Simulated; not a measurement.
System: FeCu2GeSe4, space group I-42m.

```xyz
8
Lattice="-2.8222 2.8222 5.5773 2.8222 -2.8222 5.5773 2.8222 2.8222 -5.5773" Properties=species:S:1:pos:R:3 pbc="T T T"
Fe    0.0000    0.0000    0.0000
Cu    0.0000    2.8222    2.7886
Cu    2.8222    0.0000    2.7886
Ge    0.0000    0.0000    5.5773
Se    1.4368   -1.4368    7.0085
Se   -1.4368    1.4368    7.0085
Se    1.4368    1.4368    4.1460
Se    1.3853    1.3853   -1.4313
```

Level of theory: r²SCAN with U = 3 eV on Cu d and U = 2.25 eV on Fe d; plane-wave spin-polarised DFT, collinear, default PAW files, self-consistent single point. Settings: cutoff 500 eV, 6×6×6 k-mesh, Fermi-Dirac occupations, smearing width 0.1 eV, r2SCAN, initial order ferro +++, supercell matrix ([1, 0, 0], [0, 1, 0], [0, 0, 1]), start orbitals atoms, PAW set soft 2, starting moments 4 1 1 0 0 0 0 0 μB. The run is spin-polarised. Functional: r²SCAN with U = 3 eV on Cu d and U = 2.25 eV on Fe d. The cell is a computed entry of a database, at its computed volume; whether it is the phase that this substance takes at low temperature was not checked, so the results belong to this structure alone.

Question: Predict the site moment.

The site moments add up to 3.59 μB, near the cell's 3.96 μB; the rest lies between the atoms. Symmetry leaves 4 kinds of site among the 8 atoms, and equivalent atoms carry values of equal size. Of the site moment by atom, the largest in size is 3.41 μB, on Fe1.

Site moment by atom:

| atom | site moment (μB) |
| --- | --- |
| Fe1 | 3.41 |
| Cu2 | 0.03 |
| Cu3 | 0.03 |
| Ge4 | 0.01 |
| Se5 | 0.03 |
| Se6 | 0.03 |
| Se7 | 0.03 |
| Se8 | 0.03 |

The run (SCF, r2SCAN+U, spin-polarised, FeCu2GeSe4, 8 atoms, k-mesh 6×6×6, cutoff 500 eV) took 4.7 min on 4 threads of Arm Neoverse V1, shared host.

[Logs and program files are shortened in this print: banners, set-up blocks, solver, clock and traceback lines can be left out without a mark of their own.]

[Logs are printed without paths, hosts, clocks, repeated set-up lines and the standing remarks that a program may print on its own settings, such as how far it seeks lower states.]

[Hosts, paths, dates, database ids (printed as entryN), source tags and the programs' standing remarks are cut or masked in the printed files.]

[Where a cell is said to come from a database of computed structures, the database is the Materials Project.]
